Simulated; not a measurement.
## CdCl2 (model structure): second-harmonic generation and kin

Aim: the second-order susceptibility of CdCl2 (model structure), which has no centre of inversion. The cell was made here by substitution or stacking, whether or not such a phase is known.

Program: an electronic-structure code. Level of theory: DFT, PBE, plane-wave PAW, default files, scalar-relativistic, independent-particle optical response without local fields. Results are calculated unless marked as measured.

## (1) The starting structure

The cell holds 3 atoms: 1 Cd and 2 Cl. Its edges and angles: a = 3.925 Å, b = 3.925 Å, c = 29.459 Å, α = 90.0°, β = 90.0°, γ = 90.0°. All Zn replaced by Cd in a single layer of ZnCl2. Vacuum lies along c. The height across the vacuum is the one that the program set for its solve, not the one typed.

## (2) Relaxation

The structure was built or cut out here, so it is relaxed before any spectrum is computed.

This step: DFT, PBE, plane-wave PAW, default files, scalar-relativistic, relaxation.

input.yaml

```yaml
crystal:
  lattice:
    - [3.92472393, 0.0, 0.0]
    - [0.0, 3.92472393, 0.0]
    - [0.0, 0.0, 18.6675]
  atoms:
    - { symbol: Cd, position: [0.0, 0.0, 0.5] }
    - { symbol: Cl, position: [0.5, 0.0, 0.57578716] }
    - { symbol: Cl, position: [0.0, 0.5, 0.42421284] }
  periodic: [true, true, false]
kpoints:
  mp_grid: { grid: [7, 7, 1] }
scf:
  occupations: { method: fermi_dirac, width: 0.05 }
hamiltonian:
  xc: pbe
  pseudopotentials: { kind: paw }
output:
  forces: true
  stress: true
relax:
  f_tol: 0.02
  max_steps: 50
  cell: {}
```

Command:

```bash
> dft run input.yaml --threads 4 --pin off --max-ram 8192MiB --backend cpu --events-out ev --progress --plain --runs-dir out
```

Numbers of over 12 decimals in the logs are rounded to 6 here.

The program printed:

```text
[...]
--- Relaxed structure (6 steps of the walk, 6 accepted, 1 SCFs on fresh bases) ---
  F+E_penalty+E_count = -10416.62402287 eV   max|allowed force component| = 8.579e-4 eV/Å   (the final SCF, on the basis selected at the relaxed cell)
  cell:  # Å, volume = 489.1229 Å³
    - [4.074739, 0, 0]
    - [0, 4.074739, 0.0]
    - [0, 0.0, 29.4590272372]
  atoms:
    - { symbol: Cd, position: [0, 0, 0.316838] }
    - { symbol: Cl, position: [0.5, 0, 0.366521] }
    - { symbol: Cl, position: [0, 0.5, 0.267156] }
[key lines of the parts left out:]
SCF converged after 6 iterations
Free energy (F): -10416.624023 eV
Fermi energy:    -6.078289 eV
P = ½ c Tr σ = 0.0045 N/m
```

The job ended after 20 s (4 threads of AMD EPYC 7R43, shared host; peak memory 0.73 GiB; 67 s of CPU time).

With the open boundary the program solves in a cell lengthened to 29.5 Å along the normal; volumes below are of that cell.

The steps of the relaxation:

| step | energy less that of the first step (eV) | largest force component (eV/Å) | volume (Å³) |
| --- | --- | --- | --- |
| 1 | 0.0000 | 0.8314 | 453.77 |
| 2 | -0.1132 | 0.0461 | 462.76 |
| 3 | -0.1183 | 0.0110 | 468.80 |
| 4 | -0.1241 | 0.0499 | 483.59 |
| 5 | -0.1248 | 0.0261 | 488.43 |
| 6 | -0.1250 | 0.0009 | 489.12 |
| 7* | -0.1258 | 0.0009 | 489.12 |

Relaxation steps marked * repeat the geometry before them on a plane-wave basis chosen anew for their cell, so energy and pressure can jump there.

Forces are held to the 8 operations that the run works with; a distortion that breaks them can't arise in this run.

| cell as run | before | after | change |
| --- | --- | --- | --- |
| a (Å) | 3.925 | 4.075 | +3.8 % |
| b (Å) | 3.925 | 4.075 | +3.8 % |

The atoms that moved most (Å, along periodic axes as changes of fractional coordinates times the final cell, across vacuum about the mean position):

| atom | dx | dy | dz | length |
| --- | --- | --- | --- | --- |
| Cl3 | 0.000 | 0.000 | -0.049 | 0.049 |
| Cl2 | 0.000 | 0.000 | 0.049 | 0.049 |

The relaxed structure:

```cif
data_structure
_symmetry_space_group_name_H-M 'P 1'
_symmetry_Int_Tables_number 1
_cell_length_a 4.0747
_cell_length_b 4.0747
_cell_length_c 29.4590
_cell_angle_alpha 90.000
_cell_angle_beta 90.000
_cell_angle_gamma 90.000
_cell_volume 489.12
loop_
_atom_site_label
_atom_site_type_symbol
_atom_site_fract_x
_atom_site_fract_y
_atom_site_fract_z
_atom_site_occupancy
Cd1 Cd 0.00000 0.00000 0.31684 1
Cl2 Cl 0.50000 0.00000 0.36652 1
Cl3 Cl 0.00000 0.50000 0.26716 1
```

The relaxation ends with a largest force component of 8.6e-4 eV/Å.

## (3) Ground state and bands

First the ground state: is it a metal or has it a gap?

This step: DFT, PBE, plane-wave PAW, default files, scalar-relativistic, ground state.

input.yaml

```yaml
crystal:
  lattice:
    - [4.0747388429, 0.0, 0.0]
    - [0.0, 4.0747388429, 0.0]
    - [0.0, 0.0, 17.93]
  atoms:
    - { symbol: Cd, position: [0.0, 0.0, 0.5] }
    - { symbol: Cl, position: [0.5, 0.0, 0.5816279707] }
    - { symbol: Cl, position: [0.0, 0.5, 0.4183720293] }
kpoints:
  mp_grid: { grid: [7, 7, 1] }
  band_path:
    path: [[0.5, 0.5, 0.0], [0.0, 0.0, 0.0], [0.0, 0.5, 0.0], [0.5, 0.5, 0.0]]
    npoints: 20
scf:
  occupations: { method: fermi_dirac, width: 0.05 }
  n_extra_bands: 7
hamiltonian:
  xc: pbe
  pseudopotentials: { kind: paw }
output:
  forces: true
  stress: true
  populations: true
  write_bands: true
```

The program printed:

```text
[...]
Crystal: 3 atoms, lattice volume = 297.701 Å³
Basis set: ecut = 420 eV, 5851 PW (Γ), exchange–correlation on 60×60×240 points (8 copies of the dense FFT grid, shifted against one another)
Bands: 24, of which v1, the nominal top of the filled ones, is band 17 counted from 1 (16 counted from 0)
[...]
k-points: 10 of 49
[...]
SCF 1 converged in 7 iterations: F = -10416.624019 eV  dr2 = 3.36e-9
[...]
SCF converged after 7 iterations
Free energy (F): -10416.624019 eV
[...]
Fermi energy:    -3.112911 eV
[...]
```

The job ended after 5.5 s (4 threads; peak memory 0.7 GiB; 21 s of CPU time).

Read-outs, printed or worked out from the files:

- free energy: -10416.6240 eV
- Fermi energy: -3.113 eV
- gap by band count: 3.646 eV
- electrons: 34
- symmetry operations: 8
- gap on the k-mesh: 3.646 eV
- gap on the path: 3.646 eV
- least direct gap on the path: 3.646 eV

There is a gap, 3.65 eV on the path.

## (4) Spectrum

With the density converged, the vertical transitions are summed over the zone.

This step: DFT, PBE, plane-wave PAW, default files, scalar-relativistic, independent-particle optical response without local fields.

input.yaml, the sections that differ from step 3:

```yaml
kpoints:
  mp_grid: { grid: [7, 7, 1] }
scf:
  occupations: { method: fixed }
output:
  optics:
    e_range: [0, 10]
    de: 0.05
    sigma: 0.05
    nscf_kmesh: { grid: [12, 12, 1] }
    bands: { spectra_wanted_up_to: 10 }
# crystal, hamiltonian: as in step 3
```

The program printed:

```text
[...]
Crystal: 3 atoms, lattice volume = 297.701 Å³
Basis set: ecut = 420 eV, 5851 PW (Γ)
Bands: 21, of which v1, the nominal top of the filled ones, is band 17 counted from 1 (16 counted from 0)
Symmetry: 8 space group operations
[...]
k-points: 10 of 49
[...]
SCF iter   1: F=—  HF=-10416.622373 eV  |F-HF|=—  |Δ(HF+E_count)|=         —  Δρ=3.33e-4  dr2=5.57e-4  ethr=1.77e-3  ⟨swp⟩=5.1  Hψ=1027  notcnv=0  defer=16
[...]
SCF iter   8: F=-10416.624038 eV  HF=-10416.624038 eV  |F-HF|=0.00e0  |Δ(HF+E_count)|=  1.38e-10  Δρ=5.13e-8  dr2=8.53e-12  ethr=1.00e-12  ⟨swp⟩=10.2  Hψ=1078  notcnv=0
SCF 1 converged in 8 iterations: F = -10416.624038 eV  dr2 = 8.53e-12
[...]
NSCF: frozen V_eff on 28 k-points
[...]
output.optics: what the bands over the 37 summed would add to eps1, eps2 and the energy-loss function is held between a lower and an upper bound (12 Lanczos steps). eps1, eps2 and their loss function (loss_summed_bands) are given on every row as the summed bands alone make them. Along an axis, on a row where the two bounds hold the loss function to about 1 % of the greater of itself and 0.5 % of |1/eps|, its cell (loss_completed) is given, with the completed eps1 and eps2 that it is formed of (a cell that is left empty reads nan in the table and null in the record). The two bounds hold it so along every axis on all 201 rows up to 10.000 eV. [rest of the remark cut]
SCF converged after 8 iterations
Free energy (F): -10416.624038 eV
[...]
Internal energy: -10416.624038 eV  (E = F + TS)
E sigma→0 (E₀):  -10416.624038 eV
Fermi energy:    -4.996699 eV
[...]
--- Band table (eV; the first three rows and the last of 10) ---
  k-point 0: bands = [... 13 lower, -5.9306, -5.2766, -4.9967, -4.9967, -1.3511, 1.0172, 2.6463, 2.8172]
  k-point 1: bands = [... 13 lower, -5.8790, -5.3077, -5.1399, -5.0009, -1.0708, 1.3877, 2.7391, 2.9344]
  k-point 2: bands = [... 13 lower, -5.7563, -5.4968, -5.2947, -5.0161, -0.5779, 2.1747, 2.7513, 3.3401]
  k-point 9: bands = [... 13 lower, -6.0751, -5.9872, -5.7194, -5.5526, 0.8725, 2.0438, 2.0767, 4.7387]
```

Wall time 32 s (4 threads); peak memory 0.92 GiB.

In the SCF lines HF is the Harris–Foulkes energy and dr2 the Hartree energy of the density residual, in eV; the loop may stop once dr2 is under the threshold and the program's other checks hold. Hψ counts applications of the Hamiltonian.

Read-outs, printed or worked out from the files:

| Quantity | Value |
| --- | --- |
| static polarisability along x | 1.040 Å |
| onset (0.5 % absorbance, or the direct gap if higher) | 3.646 eV |
| strongest absorbance peak | 8.120 eV |
| peak absorbance | 12.52 % |
| least direct gap on the mesh | 3.646 eV |
| bands summed | 37 |
| spectra valid up to | 13.93 eV |
| program's estimate of the k-sum error in Im epsilon | 0.18 % |
| electrons in the f-sum | 11.88 |

The absorbance of the free sheet, E ∥ x or y has structure finer than the step of the table below, so its rows give means over 0.5 eV, whole bins alone (the curve runs from 0 to 10 eV). Peaks (eV: height): 5.40: 7.55, 6.95: 5.17, 8.10: 12.3, 8.65: 9.48.

Absorbance of the free sheet, E ∥ x or y against photon energy; means over each step:

photon energy (eV), absorbance of the free sheet, E ∥ x or y (%) and a bar from the least value:
```
      3.0        0.0 
      3.5        0.3 #
      4.0        1.4 #####
      4.5        1.7 #####
      5.0        2.8 #########
      5.5        5.0 ################
      6.0        2.7 ########
      6.5        2.6 ########
      7.0        3.4 ###########
      7.5        4.2 #############
      8.0        9.5 ##############################
      8.5        7.2 #######################
      9.0        7.3 #######################
      9.5        6.2 ####################
```

## (5) Second-order susceptibility

Perturbation theory gives the static χ(2) as a third derivative of the energy, with local fields and without empty bands; it vanishes with a centre of inversion.

This step: DFT, PBE, plane-wave PAW, default files, scalar-relativistic, static second-order response by perturbation theory.

input.yaml, the sections that differ from step 4:

```yaml
crystal:
  lattice:
    - [4.0747388429, 0.0, 0.0]
    - [0.0, 4.0747388429, 0.0]
    - [0.0, 0.0, 17.93]
  atoms:
    - { symbol: Cd, position: [0.0, 0.0, 0.5] }
    - { symbol: Cl, position: [0.5, 0.0, 0.5816279707] }
    - { symbol: Cl, position: [0.0, 0.5, 0.4183720293] }
  periodic: [true, true, false]
dielectric:
  raman: true
# kpoints, scf, hamiltonian: as in step 4
# output: removed
```

The program printed:

```text
[...]
Crystal: 3 atoms, lattice volume = 492.366 Å³
Basis set: ecut = 420 eV, 9651 PW (Γ), exchange–correlation on 60×60×400 points (8 copies of the dense FFT grid, shifted against one another)
Bands: 21, of which v1, the nominal top of the filled ones, is band 17 counted from 1 (16 counted from 0)
[...]
k-points: 25 of 49 (irreducible under 1 space group operation, time reversal used)
[...]
SCF 1 converged in 8 iterations: F = -10416.624021 eV  dr2 = 1.44e-11
[...]
DFPT response loops at Γ: preconditioner auto → none (the input reference at scf.mixing.eps_inf says where Resta's filter doesn't serve); β = 0.50; Broyden in place of MSR1
[...]
Bands: 18, of which v1, the nominal top of the filled ones, is band 17 counted from 1 (16 counted from 0)
k-points: 16 of 64 (irreducible under 4 space group operations)
[...]
SCF 1 converged in 6 iterations: F = -10416.617099 eV  dr2 = 8.35e-12
[...]
SCF converged after 8 iterations
Free energy (F): -10416.624021 eV
[...]
Fermi energy:    -7.962106 eV
[...]
ε∞ (high-frequency dielectric tensor):
[...]
α∞ (the layer's polarisability for a field applied outside it; Å, Gaussian; ε∞ is over the cell's 29.654 Å):
[...]
solved inside a basis spanned on kpoints, on 8×8×1 k-points: ε∞ is read to err by 1.4e-3, Z* by 2.2e-2 e (field_mesh: kpoints solves on kpoints); Z* is corrected for what the basis lacks
[...]
```

Run time: 5 min. Hardware: 4 threads; peak memory 1.9 GiB; 18 min of CPU time.

This step gave:

| Property | Result |
| --- | --- |
| largest chi(2) component at low energy | 1.230 nm pm/V |

Static second-order susceptibility; symmetry ties some of these components together, cell value times cell height. Chi2, by row:

| component | χ(2) (nm·pm/V) |
| --- | --- |
| xxz | 1.23 |
| yyz | -1.23 |

## (6) Summary of results

```json
{
 "gap on the path": "3.65 eV",
 "least direct gap on the path": "3.65 eV",
 "static polarisability along x": "1.04 Å",
 "onset (0.5 % absorbance, or the direct gap if higher)": "3.65 eV",
 "strongest absorbance peak": "8.12 eV",
 "peak absorbance": "12.5 %",
 "largest chi(2) component at low energy (second-order susceptibility)": "1.23 nm pm/V"
}
```

**Reading.** The largest component at low energy is 1.23 nm pm/V. In the base spectrum excitons and phonon-assisted transitions are missing, and so are local fields; PBE gaps are as a rule too small, which pulls the onset down and the polarisability up. In the base run ε includes the program's bounded estimate of what the bands above those summed add. In the base run the cell is 17.9 Å high, and the in-plane polarisability is (ε − 1) times that height over 4π; a run in another cell uses its own height.

[Logs are printed without paths, hosts, clocks, repeated set-up lines and the standing remarks that a program may print on its own settings, such as how far it seeks lower states.]

[Hosts, paths, dates, database ids (printed as entryN), source tags and the programs' standing remarks are cut or masked in the printed files.]
